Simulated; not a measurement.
Consider HgS (Cinnabar).

The structure is trigonal, space group P3_221 (No. 154). Conventional cell: a = 4.145 Å, b = 4.145 Å, c = 9.496 Å, α = 90.00°, β = 90.00°, γ = 120.00°. Hg has 2 S at 2.37 Å nearest. S has 2 Hg at 2.37 Å nearest. Farther neighbours and most contacts between anions are not listed.

```xyz
6
Lattice="4.1450 0.0000 0.0000 -2.0725 3.5897 0.0000 0.0000 0.0000 9.4960" Properties=species:S:1:pos:R:3 pbc="T T T"
Hg    2.9836    0.0000    6.3307
Hg   -1.4918    2.5838    3.1653
Hg    0.5807    1.0058    0.0000
S     2.0265    0.0000    1.5827
S    -1.0132    1.7550    7.9133
S     1.0593    1.8347    4.7480
```

The cell and positions come from the Crystallography Open Database and are kept as given unless a step says otherwise. Spin-orbit coupling is left out unless a run names it. PAW set soft_2, made with PBE.

Gaps computed with an electronic-structure code without a self-energy: LDA 1.29 eV, PBEsol 1.35 eV, PBE 1.41 eV, HSE06 2.27 eV and PBE0 2.94 eV.

**Question.** Estimate the G0W0@PBE gap with 6×6×2 mesh, 907 empty bands, screening to 200 eV, default PAW files.

About 2.20 eV: on its mesh the run moves the gap from 1.45 eV by +0.79 eV, and the mesh misses the edges by 0.03 eV. Among the scalar-relativistic levels given, HSE06 is nearest (+0.07 eV). Bands and cutoff are finite, so the gap is not at the basis limit. The miss can reach some tenths of an eV and take either sign; the mesh is an error of its own. The many-body steps are scalar-relativistic: spin-orbit coupling is not in them.

Wall times in the study that this comes from, which may hold more runs than are used here (HgS, 6 atoms, cutoff 420 eV), all on 1 × NVIDIA H100 80GB HBM3 (shared by up to 6 runs) with 3 threads of AMD EPYC 7R13 (Zen 3), shared host:

| run | level | k-mesh | empty bands | screening cutoff | frequencies | wall time |
| --- | --- | --- | --- | --- | --- | --- |
| SCF and bands | PBE | 6×6×4 | – | – | – | 6.9 s |
| G0W0 | PBE | 6×6×2 | 907 | 200 eV | contour deformation | 2.7 min |
| SCF and bands | HSE06 | 6×6×2 | – | – | – | 33 s |
| SCF and bands | PBE0 | 6×6×2 | – | – | – | 25 s |
| SCF and bands | LDA | 6×6×4 | – | – | – | 4.2 s |
| SCF and bands | PBEsol | 6×6×4 | – | – | – | 4.7 s |

[Paths, hosts, dates, memory and timing lines, banners, echoed tables and standing remarks are left out of the program output.]

[Logs are printed without paths, hosts, clocks, repeated set-up lines and the standing remarks that a program may print on its own settings, such as how far it seeks lower states.]

[Runs of the session that timed out or met a known fault of the program may be left out.]

[Cells called generated may have been cut or substituted from an entry of the Crystallography Open Database or the Materials Project.]

[Hosts, paths, dates, database ids (printed as entryN), source tags and the programs' standing remarks are cut or masked in the printed files.]
